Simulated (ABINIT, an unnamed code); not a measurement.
# Sr2H6Ru (Fm-3m): changed settings of a GW run in ABINIT, part 2 of 2

A base run on Sr2H6Ru (Fm-3m), then changed inputs.

ABINIT 10.8.3; LDA and many-body steps on it, plane waves. Known limits of the many-body steps: not at the basis limit; no spin polarisation; d states lean on the start; no spin-orbit coupling; coarse k mesh.

So far. Step 3 (Base): The gap on the mesh goes from 2.09 eV to 3.26 eV, a correction of +1.16 eV. Step 4 (Broadening of the poles): Against G0W0 in ABINIT (2×2×2 mesh, 93 bands, screening to 114.3 eV, Godby-Needs plasmon pole), the gap moves by +0.000 eV.

### Step 5. Contour deformation on a plasmon-pole file

Level of this step: G0W0 on LDA, plane waves, norm-conserving pseudopotentials (ABINIT).

The input, run.abi:

```
acell 3*1.0 Angstrom
rprim 
  0.000000000000 3.800000000000 3.800000000000
  3.800000000000 0.000000000000 3.800000000000
  3.800000000000 3.800000000000 -0.000000000000
ntypat 3
znucl 38 1 44
natom 9
typat 1 1 2 2 2 2 2 2 3
xred 
  0.250000000000 0.250000000000 0.250000000000
  0.750000000000 0.750000000000 0.750000000000
  0.777000000000 0.223000000000 0.223000000000
  0.223000000000 0.777000000000 0.223000000000
  0.223000000000 0.777000000000 0.777000000000
  0.777000000000 0.223000000000 0.777000000000
  0.223000000000 0.223000000000 0.777000000000
  0.777000000000 0.777000000000 0.223000000000
  0.000000000000 0.000000000000 0.000000000000
pp_dirpath "pseudos"
pseudos "Sr.upf, H.upf, Ru.upf"
ecut 40
ngkpt 2 2 2
nshiftk 1
shiftk 0 0 0
kptopt 1
chksymbreak 0
istwfk *1
occopt 1
irdwfk 1
optdriver 4
nband 93
gwcalctyp 2
ecutsigx 40
symsigma 1
nkptgw 2
kptgw 
  0.0000000000 0.0000000000 0.0000000000
  0.5000000000 0.5000000000 0.0000000000
bdgw 
  19 23
  20 23
ecuteps 4.2
irdscr 1
indata_prefix "in"
outdata_prefix "out"
tmpdata_prefix "tmp"
```

The run is started by

```
$ OMP_NUM_THREADS=1 mpirun -n 4 abinit run.abi > log
```

What it wrote:

```text
.Version 10.8.3 of ABINIT. v10.8.2 released Aug 2026.

 Symmetries : space group Fm -3 m (#225); Bravais cF (face-center cubic)
================================================================================
 Values of the parameters that define the memory need of the present run
     intxc =       0    ionmov =       0      iscf =       7    lmnmax =       6
     lnmax =       6     mgfft =      60  mpssoang =       3    mqgrid =    3001
     natom =       9  nloc_mem =       1    nspden =       1   nspinor =       1
    nsppol =       1      nsym =      48    n1xccc =    2501    ntypat =       3
    occopt =       1   xclevel =       1
-    mband =          93        mffmem =           1         mkmem =           1
       mpw =        8952          nfft =      216000          nkpt =           3
================================================================================
  Rough estimation (10% accuracy) of disk space for files :
================================================================================

--------------------------------------------------------------------------------
------------- Echo of variables that govern the present computation ------------
--------------------------------------------------------------------------------
 -outvars: echo values of preprocessed input variables --------
            acell      1.8897261259E+00  1.8897261259E+00  1.8897261259E+00 Bohr

             bdgw          19      23      20      23
      chksymbreak           0
             ecut      4.00000000E+01 Hartree
          ecuteps      4.20000000E+00 Hartree
         ecutsigx      4.00000000E+01 Hartree
          ecutwfn      4.00000000E+01 Hartree
-          fftalg         312
        gwcalctyp           2
           irdscr           1
[...]
setmesh: FFT mesh size selected  =    60x   60x   60
          total number of points  =       216000

 Number of electrons calculated from density =   42.0000; Expected =   42.0000
 average of density, n =  0.056712
 r_s =    1.6147
 omega_plasma =   22.9716 [eV]

 === KS Band Gaps ===
  >>>> For spin  1
   Minimum direct gap =   2.1537 [eV], located at k-point      :   0.5000  0.5000  0.0000
   Fundamental gap    =   2.0934 [eV], Top of valence bands at :   0.0000  0.0000  0.0000
                                       Bottom of conduction at :   0.5000  0.5000  0.0000
 SIGMA fundamental parameters:
 CONTOUR DEFORMATION
 number of plane-waves for SigmaX                 8873
 number of plane-waves for SigmaC and W            307
 number of plane-waves for wavefunctions          8873
 number of bands                                    93
 number of independent spin polarizations            1
 number of spinorial components                      1
 number of k-points in IBZ                           3
 number of q-points in IBZ                           3
 number of symmetry operations                      48
 number of k-points in BZ                            8
 number of q-points in BZ                            8
 number of frequencies for dSigma/dE                 9
 frequency step for dSigma/dE [eV]                0.25
 number of omega for Sigma on real axis              0
 max omega for Sigma on real axis  [eV]           0.00
 zcut for avoiding poles [eV]                     0.10

 EPSILON^-1 parameters (SCR file):
 dimension of the eps^-1 matrix on file            307
 dimension of the eps^-1 matrix used               307
 number of plane-waves for wavefunctions          8873
 number of bands                                    93
 number of q-points in IBZ                           3
 number of frequencies                               2
 number of real frequencies                          1
 number of imag frequencies                          1

 matrix elements of self-energy operator (all in [eV])

 Perturbative Calculation

--- !ERROR
message: |
    Fatal error

--- !ERROR
message: |
    Fatal error

--- from the log ---
Fatal error
```

The run stopped with an error.

The fault put into this input: contour deformation on a plasmon-pole file.

### Step 6. Side by side

```csv
run,mesh,bands,screening cutoff (eV),DFT gap (eV),gap on the mesh (eV),direct (eV),ε∞ used
base,2×2×2,93,114.3,2.093,3.257,3.293,4.59
broadening of the poles,2×2×2,93,114.3,2.093,3.257,3.293,4.59
```

### Step 7. Outcome

```
base                    : 3.257 eV
broadening of the poles : 3.257 eV
known limits            : not at the basis limit; no spin polarisation; d states lean on the start; no spin-orbit coupling; coarse k mesh
```

What this shows: Broadening of the poles: no change against base (keys changed: zcut). Bands and cutoff are finite, so the gap is not at the basis limit. The miss can reach some tenths of an eV and take either sign; the mesh is an error of its own. In the G0W0 runs levels were corrected at 2 k points alone, so a gap called «on the mesh» is the least over those, and an edge elsewhere would be missed. The 2×2×2 mesh is coarse for this cell, which bears on the long-range parts of exchange and screening. The runs have no spin polarisation. For a closed low-spin shell that is the natural state; where a d or f shell is open it is a constraint, and the gap is then not the crystal's own. With d states at the gap, one-shot GW leans hard on its start. The many-body steps are scalar-relativistic: spin-orbit coupling is not in them.

[Paths, hosts, dates, memory and timing lines, banners, echoed tables and standing remarks are left out of the program output.]

[Logs are printed without paths, hosts, clocks, repeated set-up lines and the standing remarks that a program may print on its own settings, such as how far it seeks lower states.]

[Runs of the session that timed out or met a known fault of the program may be left out.]

[Hosts, paths, dates, database ids (printed as entryN), source tags and the programs' standing remarks are cut or masked in the printed files.]

[G0W0 gaps are taken among the corrected bands and points alone; a level outside them can change the order at an edge.]

[Where the unnamed code stands beside ABINIT at settings called matched, ABINIT's density can come from a denser mesh and the files from another edition; pairs whose starting gaps differed by over 0.03 eV were left out, so agreement reads better than it is.]
